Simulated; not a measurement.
# LiO2 (Fm-3m): thermal expansion from first principles, part 2 of 2

Aim: the lattice, expansion, heat capacity and bulk modulus of LiO2 as it warms.

DFT PBE, scalar-relativistic, plane waves, PAW.

So far. Step 2 (A first coarse run): The start is under -3.0 GPa at this level and looks like a metal on this mesh. Step 4 (Relaxing to small residual forces and stress): The residual pressure is -0.0050 GPa, small enough for phonons. The relaxed cell has a = 4.638 Å (conventional setting).

### 5. Phonons on strained cells

Thermal expansion follows from how the free energy of the vibrations (and of the electrons in a metal) changes with strain, so the program makes strained cells, their phonons and a fit in one run.

The input, input.yaml:

```yaml
crystal:
  lattice:
    - [0.0, 2.3187940336, 2.3187940336]
    - [2.3187940336, 0.0, 2.3187940336]
    - [2.3187940336, 2.3187940336, 0.0]
  atoms:
    - { symbol: Li, position: [0.0, 0.0, 0.0] }
    - { symbol: O, position: [0.25, 0.25, 0.25] }
    - { symbol: O, position: [0.75, 0.75, 0.75] }
kpoints:
  mp_grid: { grid: [16, 16, 16] }
hamiltonian:
  xc: pbe
scf:
  occupations: { method: methfessel_paxton, width: 0.15 }
output:
  eigenvalues: true
phonons:
  method: dfpt
  qmesh: [2, 2, 2]
  temperatures: { t_max: 1200.0, t_step: 50 }
  thermal_expansion: {}
```

On the command line:

```console
$ dft run input.yaml --threads 4 --pin off --max-ram 8192MiB --backend cpu --events-out ev --progress --plain --runs-dir out
```

Numbers of over 12 decimals in the logs are rounded to 6 here.

Log:

```text
The last accepted step is kept in <dir> (removed where the run ends without a failure and the disk answers)
Engine: dft, aarch64-unknown-linux-gnu
Pseudopotentials: kind: paw
Pseudopotential: Li, paw, valence charge 3, recommended cutoff 420 eV (normal), Li.paw
Pseudopotential: O, paw, valence charge 6, recommended cutoff 420 eV (normal), O.paw
Functional definition: PBE
  parameter kappa = 0.804
  parameter beta = 0.066725
  exchange = pbe_x(kappa = kappa, mu = beta*pi^2/3)
  correlation = pbe_c(beta = beta)
Crystal: 3 atoms, lattice volume = 24.935 Å³
Basis set: ecut = 487.2 eV, 609 PW (Γ), exchange–correlation on 48×48×48 points (8 copies of the dense FFT grid, shifted against one another)
Bands: 12, of which v1, the nominal top of the filled ones, is band 8 counted from 1 (7 counted from 0)
Symmetry: 48 space group operations
Space group: Fm-3m (ITA 225), of the structure as read, at distance tolerance 2.9e-5 Å
k-points: 145 of 4096
Non-local potential: Li, projectors of the file, l = 0: 3, l = 1: 2, l = 2: 1
Non-local potential: O, projectors of the file, l = 0: 2, l = 1: 2, l = 2: 1
PAW form: soft (Blöchl's): semilocal exchange-correlation on the pseudo side does not see the compensation charge
PAW one-centre angular grid: Li, 110 points (default); XC on 64 Gauss nodes
PAW one-centre angular grid: O, 110 points (default); XC on 64 Gauss nodes
Initial density: superposition of atomic densities (neutral atoms: chi_scale 0, normalization atom), corrected by the library's trained network
Initial wavefunctions: pseudopotential atomic-orbital guess
Functional: x = pbe(κ = 0.804, μ = 0.219515), c = pbe(β = 0.066725)
SCF iter   1: F=—  HF=-1334.489781 eV  |F-HF|=—  |Δ(HF+E_count)|=         —  Δρ=1.61e-3  dr2=1.51e-4  ethr=1.77e-3  ⟨swp⟩=4.8  Hψ=8634  notcnv=0
preconditioner: auto → LDOS  [metal: Δε(μ)=0.011 eV  Ē_g=17.327 eV  σ=0.150 eV  W_gap=0.06  n_scr=8 (ndim 8)  ℏωp=26.8 eV  f_vac=0.013  D(μ)=2.42/eV (n_scr^D=26)  β→1.0]
SCF iter   2: F=—  HF=-1334.489849 eV  |F-HF|=—  |Δ(HF+E_count)|=   6.75e-5  S|Δr|=    0.00e0  Δρ=7.46e-4  dr2=7.95e-5  ethr=1.01e-6  ⟨swp⟩=2.1  Hψ=3991  notcnv=0
SCF iter   3: F=—  HF=-1334.489992 eV  |F-HF|=—  |Δ(HF+E_count)|=   1.43e-4  S|Δr|=    0.00e0  Δρ=2.66e-4  dr2=1.32e-5  ethr=5.30e-7  ⟨swp⟩=2.5  Hψ=2614  notcnv=0
SCF iter   4: F=—  HF=-1334.489989 eV  |F-HF|=—  |Δ(HF+E_count)|=   3.39e-6  S|Δr|=    0.00e0  Δρ=3.27e-5  dr2=5.11e-8  ethr=8.80e-8  ⟨swp⟩=2.0  Hψ=2460  notcnv=0
SCF iter   5: F=—  HF=-1334.489989 eV  |F-HF|=—  |Δ(HF+E_count)|=   1.87e-7  S|Δr|=    0.00e0  Δρ=6.92e-6  dr2=8.07e-9  ethr=3.41e-10  ⟨swp⟩=2.0  Hψ=2814  notcnv=0
[...]
Free energy (F): -1334.489989 eV
Harris-Foulkes:  -1334.489989 eV  (|F-HF|=2.27e-12)
Internal energy: -1334.489017 eV  (E = F + TS)
E sigma→0 (E₀):  -1334.489746 eV
Entropy (-TS):   -0.000972 eV (-0.324 meV/atom)
Fermi energy:    3.232425 eV
--- Per-component energies (eV) ---
  E_band       = -124.312498
  E_kinetic    = 360.855474
  E_local      = -694.157262  (includes V_loc(G=0)·N_el)
  E_nonlocal   = 64.700250
  E_hartree    = 211.099880
  E_xc         = -155.154256
  E_vxc        = -197.845173  (∫ρ·V_xc dr)
  E_paw        = -333.830290  (= ΣΔE_a)
  E_vpaw       = -80.067720  (= ΣTr[D̂ρ^β])
  E_aug_tail   = 0.002217  (compensation charges beyond the density's cutoff)
  E_ewald      = -788.005030
  E_smearing   = -0.000972  (= −TS)
  E_closure    = -0.000000  (closes the sum)
  Σ components = -1334.489989   (vs F -1334.489989, Δ=0.00e0)
--- Forces (eV/Å), atoms counted from 1 ---
  atom   1  Li    -0.00000000     0.00000000     0.00000000
  atom   2  O     -0.00000000    -0.00000000    -0.00000000
  atom   3  O      0.00000000    -0.00000000    -0.00000000
  max |Σ_I F_I| component: 4.05e-18 eV/Å
--- Stress (GPa, compression-positive) ---
       -0.060949       0.000000      -0.000000
        0.000000      -0.060949      -0.000000
        0.000000      -0.000000      -0.060949
  P = ⅓ Tr σ = -0.0609 GPa (-0.609 kbar)
--- Band table (eV; the first three rows and the last of 145) ---
  k-point 0: bands = [... 4 lower, 0.6361, 0.6361, 3.4003, 3.4003, 3.4003, 14.7303, 17.2576, 17.2576]
  k-point 1: bands = [... 4 lower, 0.6473, 0.6473, 3.3478, 3.3543, 3.3543, 14.7519, 17.3506, 17.3506]
  k-point 2: bands = [... 4 lower, 0.6818, 0.6818, 3.1938, 3.2214, 3.2214, 14.8589, 17.6236, 17.6236]
  k-point 144: bands = [... 4 lower, -1.0100, 1.4983, 1.4983, 4.2836, 4.3281, 17.2997, 20.0215, 20.0215]
── thermal expansion: 3 new cells, 3 in all ──
thermal expansion: relaxation of cell 2
thermal expansion: relaxation of cell 3
── thermal expansion: 2 new cells, 5 in all ──
thermal expansion: relaxation of cell 4
thermal expansion: lower-state search of cell 4
thermal expansion: electrons of cell 4
thermal expansion: phonons of cell 4
WARN: thermal expansion: vibrations_at_or_below_zero in the phonons of 1 cell: 4
this run last wrote the structure of step 1 to <dir>
--- Relaxed structure (1 steps of the walk, 1 accepted, 0 SCFs on fresh bases) ---
  F+E_penalty+E_count = -1334.48998880 eV   max|allowed force component| = 1.735e-18 eV/Å
  atoms:
    - { symbol: Li, position: [0.0, 0.0, 0.0] }
    - { symbol: O, position: [0.25, 0.25, 0.25] }
    - { symbol: O, position: [0.75, 0.75, 0.75] }
--- Thermal expansion: 5 cells in 2 rounds, 0 GPa ---
  no lower state was reached at cell 4; its state was not examined: fill_not_monotonic
  not told: vibrations stand at or below zero in cell 4 (2.500 modes a cell, the lowest at -374.8 cm⁻¹): the crystal is at no minimum there, or its k-points are too few: type the crystal that it becomes, another pressure, or a denser kpoints.mp_grid, in a new run
  vibrations_at_or_below_zero in the phonons of 1 cell: 4
Error: vibrations stand at or below zero in cell 4 (2.500 modes a cell, the lowest at -374.8 cm⁻¹): the crystal is at no minimum there, or its k-points are too few: type the crystal that it becomes, another pressure, or a denser kpoints.mp_grid, in a new run
[key lines of the parts left out:]
SCF converged after 7 iterations
```

It took 81 s on 4 threads of Arm Neoverse V1, shared host; peak memory 1.2 GiB.

The run ended with an error.

The program's message: “vibrations stand at or below zero in cell 4 (2.500 modes a cell, the lowest at -374.8 cm⁻¹): the crystal is at no minimum there, or its k-points are too few: type the crystal that it becomes, another …”

### 6. Phonons of the refused cell

The study refused this cell, so its phonons are run alone to see which modes are imaginary.

Edit input.yaml of step 5 so:

```diff
@@ -20,3 +20,7 @@
   qmesh: [2, 2, 2]
-  temperatures: { t_max: 1200.0, t_step: 50 }
-  thermal_expansion: {}
+  temperatures: { t_max: 1000, t_step: 50 }
+  qpath:
+    path:
+      - [[0.0, 0.0, 0.0], [0.5, 0.0, 0.5], [0.625, 0.25, 0.625]]
+      - [[0.375, 0.375, 0.75], [0.0, 0.0, 0.0], [0.5, 0.5, 0.5], [0.5, 0.25, 0.75], [0.5, 0.0, 0.5]]
+    npoints: 10
```

Log:

```text
[...]
Crystal: 3 atoms, lattice volume = 24.935 Å³
Basis set: ecut = 420 eV, 531 PW (Γ), exchange–correlation on 48×48×48 points (8 copies of the dense FFT grid, shifted against one another)
Bands: 12, of which v1, the nominal top of the filled ones, is band 8 counted from 1 (7 counted from 0)
Symmetry: 48 space group operations
k-points: 145 of 4096
[...]
SCF iter   1: F=—  HF=-1334.479156 eV  |F-HF|=—  |Δ(HF+E_count)|=         —  Δρ=1.09e-3  dr2=8.37e-5  ethr=1.77e-3  ⟨swp⟩=4.8  Hψ=8580  notcnv=0
[...]
SCF iter   7: F=-1334.479208 eV  HF=-1334.479208 eV  |F-HF|=6.82e-13  |Δ(HF+E_count)|=  3.18e-12  S|Δr|=    0.00e0  Δρ=6.52e-8  dr2=4.55e-13  ethr=1.00e-12  ⟨swp⟩=3.7  Hψ=7494  notcnv=0
SCF 1 converged in 7 iterations: F = -1334.479208 eV  dr2 = 4.55e-13
[...]
phonons: the bands overlap, so this run is a metal and interpolates without the dipole-dipole term. If the crystal is really an insulator or semiconductor, its LO-TO splitting is missing
NSCF: frozen V_eff on 145 k-points
[...]
DFPT response loops at q = (0, 0, 0) (fractional): preconditioner auto → Kerker (q_TF=auto, 2.507 Å⁻¹) (partly filled bands, converged f_vac=0.015); β = 1.00, the filter's whole step (`scf.mixing.beta` (0.50) is not read by the response loops under this deck's `scf.mixing.preconditioner`; to damp them name `kerker` or `kerker_dos`, under which they read `scf.mixing.beta`, and type it under 1.00, their step now; both keys bind the ground state too); Broyden in place of MSR1
[...]
SCF converged after 7 iterations
[...]
Free energy (F): -1334.479208 eV
[...]
Internal energy: -1334.478232 eV  (E = F + TS)
E sigma→0 (E₀):  -1334.478964 eV
Entropy (-TS):   -0.000975 eV (-0.325 meV/atom)
Fermi energy:    3.231195 eV
[...]
--- Band table (eV; the first three rows and the last of 145) ---
  k-point 0: bands = [... 4 lower, 0.6342, 0.6342, 3.3980, 3.3980, 3.3980, 14.7289, 17.2584, 17.2584]
  k-point 1: bands = [... 4 lower, 0.6458, 0.6458, 3.3455, 3.3520, 3.3520, 14.7505, 17.3513, 17.3513]
  k-point 2: bands = [... 4 lower, 0.6809, 0.6809, 3.1917, 3.2192, 3.2192, 14.8577, 17.6243, 17.6243]
  k-point 144: bands = [... 4 lower, -1.0106, 1.4971, 1.4971, 4.2821, 4.3266, 17.2995, 20.0208, 20.0208]
--- Phonons (Γ-DFPT): 2 representative perturbations + reference (Σ response iterations 7) ---
  ASR residual: 3.665e-4 → 0.000e0 eV/Å²; symmetrization residual: 4.521e-8 eV/Å²
  ASR residual per site (eV/Å²): 3.67e-4 1.50e-4 1.50e-4
  Γ frequencies (cm⁻¹): 0.00 0.00 0.00 370.08 370.08 370.08 454.51 454.51 454.51
--- Phonons (arbitrary-q DFPT): 3 irreducible q on the 2×2×2 mesh ---
  q = [0.0000, 0.0000, 0.0000] (star 1, of the zone-centre solve; hermiticity 1.77e-8, symmetrization 1.48e-13): -0.00 -0.00 0.00 370.08 370.08 370.08 454.51 454.51 454.51
  q = [0.0000, 0.0000, -0.5000] (star 4, 2 solved perturbations on 1098 of 4096 k-point pairs; hermiticity 2.15e-8, symmetrization 1.44e-13): -373.97 -373.97 -327.90 -327.90 -68.75 277.20 462.84 462.84 501.22
  q = [0.0000, -0.5000, -0.5000] (star 3, 4 solved perturbations in 1940 linear systems a pass and spin channel, the states on 621 of 4096 k-point pairs; hermiticity 9.02e-9, symmetrization 8.84e-14): 197.70 197.70 274.78 274.78 277.95 338.69 431.28 507.85 507.85
  sum rule: each row above includes the acoustic sum rule's correction from the zone centre's row sums; it moved no ω² by more than (3.79 cm⁻¹)²
  mesh force constants: q→R imaginary residual 4.48e-17; ASR residual 3.665e-4 → 0.000e0 eV/Å²; symmetrization residual 2.665e-15 eV/Å²
  interpolated dispersion: 62 rows × 9 modes
  density of states and harmonic sums: on the 24×24×24 q-mesh, interpolated from the force constants of a 2×2×2 supercell (no non-analytic term)
  largest difference from the sums on the solved wave vectors: F 1.23e-1 eV, S 1.26e-4 and C_V 6.29e-5 eV/K
  zero-point energy: 0.126779 eV/cell   skipped modes (ω ≤ 0): 1123, of them read as no rigid motion or as one in doubt: 1120 (2.822e0 modes/cell left out, lowest -373.97 cm⁻¹)   left out of the sums: 3.14e-1 of the cell's modes: C_V's classical limit lies that fraction below 3 k_B per atom; for a crystal, a wire or a layer, F and S can be off by more, and a phonons.interpolated_qmesh denser along its periods is the remedy for the sampling
```

Wall time 43 s (4 threads); peak memory 1.1 GiB.

Numbers from this step:

```yaml
lowest_frequency_on_the_path: -374.0 cm⁻¹
point_group: m-3m
highest_frequency: 507.9 cm⁻¹
```

No LO-TO term. The phonon branches at the labelled points (cm⁻¹):

```csv
point,branch 1,branch 2,branch 3,branch 4,branch 5,branch 6,branch 7,branch 8,branch 9
Γ,0,0,0,370,370,370,454,454,454
halfway,-108,-108,-78,200,200,282,440,486,486
X,198,198,275,275,278,339,431,508,508
halfway,142,163,237,251,270,313,443,501,506
U,-169,-55,103,198,236,250,464,487,501
jump to K,-169,-55,103,198,236,250,464,487,501
halfway,-317,-184,-91,-4,165,211,455,473,489
Γ,0,0,0,370,370,370,454,454,454
halfway,-270,-270,128,128,190,241,460,460,489
L,-374,-374,-328,-328,-69,277,463,463,501
halfway,-293,-262,-203,-195,131,270,472,472,497
W,-147,86,86,207,221,233,474,474,503
halfway,84,148,203,240,255,294,450,496,505
X,198,198,275,275,278,339,431,508,508
```

The phonon branches as a text plot (rows in cm⁻¹):

```
    489 |   ************************      ***********************
    453 |*********     **** **************************     *****
    416 |         *****                                         *
    379 |**                           ***
    342 | **        ***             **   *                     **
    306 |   ***  ***   **         ***     *                   *
    269 |   *  **   ******       ***       *   **********   *****
    232 |    **   **   ** ***              ****          ******
    195 |      ***  *** ***  *****          **           ***   **
    159 |        ***   * * *******         *           **   ***
    122 |        *      *        ***      * * *       * *   ***
     85 |       *         *         *    *     *     *   ***
     49 |               **           *  *           *    *
     12 |*      *               *     **
    -25 |                   *                      *
    -62 | *    *          *          *  *       ***          *
    -98 |  *****                *   **                 **   *
   -135 |   ***          * * ***  **     *   *         *  **
   -172 |                 * ******  *     *             **
   -209 |                   ***   **       *          ***
   -245 |                  *                  *      ***
   -282 |                        *          *  *    ***
   -319 |                   *****            *  ******
   -356 |                                     *******
         Γ           X  U|K            Γ         L        W     X
```

Tetrahedra on 24 24 24, mean over bins of 10 cm⁻¹. The phonon density of states by wavenumber; read off at these points:

wavenumber (cm⁻¹), phonon density of states (1/cm⁻¹/cell) and a bar:
```
     -375     0.0003 
     -345     0.0050 ##
     -315     0.0085 ###
     -285     0.0094 ####
     -255     0.0100 ####
     -225     0.0109 ####
     -195     0.0124 #####
     -185     0.0130 #####
     -165     0.0117 #####
     -135     0.0092 ####
     -105     0.0058 ##
      -75     0.0038 #
      -45     0.0031 #
      -15     0.0029 #
       15     0.0029 #
       45     0.0033 #
       85     0.0055 ##
      115     0.0088 ###
      145     0.0118 #####
      175     0.0160 ######
      205     0.0123 #####
      235     0.0188 #######
      265     0.0216 #########
      295     0.0038 ##
      325     0.0020 #
      355     0.0005 
      385     0.0000 
      415     0.0000 
      445     0.0171 #######
      465     0.0515 ####################
      475     0.0510 ####################
      495     0.0759 ##############################
      505     0.0234 #########
```

No LO-TO term. Modes at Γ, with each element's share of the kinetic energy:

```csv
mode,frequency (cm⁻¹),symmetry,Li %,O %
1,0.0,T1u,18,82
2,0.0,T1u,18,82
3,0.0,T1u,18,82
4,370.1,T2g,0,100
5,370.1,T2g,0,100
6,370.1,T2g,0,100
7,454.5,T1u,82,18
8,454.5,T1u,82,18
9,454.5,T1u,82,18
```

Displacements in mode 4 (370.1 cm⁻¹), the largest set to 1:
```
Li1  0.00  0.00  0.00
O2   0.19 -0.04 -1.00
O3  -0.19  0.04  1.00
```

Displacements in mode 9 (454.5 cm⁻¹), the largest set to 1:
```
Li1  0.00  1.00 -0.34
O2   0.00 -0.22  0.07
O3   0.00 -0.22  0.07
```

Lowest modes at the softest wavevector of the mesh; phase exp(i q.(R + tau)). The modes at q = (0.000, 0.000, 0.500) (shares of kinetic energy by element, %) (negative means imaginary):

```csv
mode,frequency (cm⁻¹),Li %,O %
1,-374.0,10,90
2,-374.0,10,90
3,-327.9,0,100
4,-327.9,0,100
5,-68.7,20,80
6,277.2,0,100
```

Displacements in mode 2 (-374.0 cm⁻¹), the largest set to 1, in the home cell:
```
Li1 -0.51  0.73  0.22
O2  -0.70  1.00  0.30
O3   0.70 -1.00 -0.30
```

Displacements in mode 6 (277.2 cm⁻¹), the largest set to 1, in the home cell:
```
Li1  0.00  0.00  0.00
O2  -1.00 -1.00  1.00
O3  -1.00 -1.00  1.00
```

The modes has structure finer than the step of the table below, so its rows give means over 50 cm⁻¹, whole bins alone (the curve runs from -383 to 533 cm⁻¹). Peaks (cm⁻¹: height): Li 492.5: 0.0443; O -210.4: 0.0121, 187.2: 0.0156, 262.1: 0.0198, 492.5: 0.0127.

Phonopy on the run's constants, 21x21x21 mesh, Gaussian sigma 6.5 cm⁻¹. Table of modes by wavenumber; means over each step; values in 1/cm⁻¹/cell:

```csv
wavenumber (cm⁻¹),Li,O
-350,4.7e-4,0.00412
-300,8.2e-4,0.00815
-250,8.8e-4,0.00920
-200,0.00107,0.0112
-150,0.00104,0.00948
-100,6.8e-4,0.00595
-50,3.6e-4,0.00280
0,1.1e-4,6.4e-4
50,4.1e-4,0.00286
100,0.00104,0.00726
150,0.00146,0.0108
200,9.7e-4,0.0133
250,9.6e-4,0.0179
300,2.3e-4,0.00497
350,3.1e-5,7.8e-4
400,5.7e-5,7.9e-6
450,0.0233,0.00344
500,0.0261,0.00708
```

The lowest solved frequency is -374 cm⁻¹, so the cell is unstable here and gives no valid free energy.

### 7. What came out

- lowest frequency at the solved wavevectors: -374 cm⁻¹

With imaginary harmonic modes at the relaxed cell the quasi-harmonic free energy is undefined, so no expansion is obtained for this phase at this level. The softest solved mode is 374i cm⁻¹ at q = (0, 0, -0.5), and 1 of 3 solved wavevectors carry a mode beyond 8i cm⁻¹. The starting cell comes from a crystallographic database, so the instability may belong to the level of theory or to the 0 K harmonic picture and not to the crystal. The q-mesh is coarse, so only a few wavevectors were solved. In a metal soft modes also hang on the k-mesh and the smearing, which were not converged here. The cell has an odd number of electrons and the run has no spin polarisation, so it is forced to be a metal; the real compound may order or distort.

[Logs are printed without paths, hosts, clocks, repeated set-up lines and the standing remarks that a program may print on its own settings, such as how far it seeks lower states.]

[Hosts, paths, dates, database ids (printed as entryN), source tags and the programs' standing remarks are cut or masked in the printed files.]

[A step with changed settings may run another functional than the one named; its input shows which.]
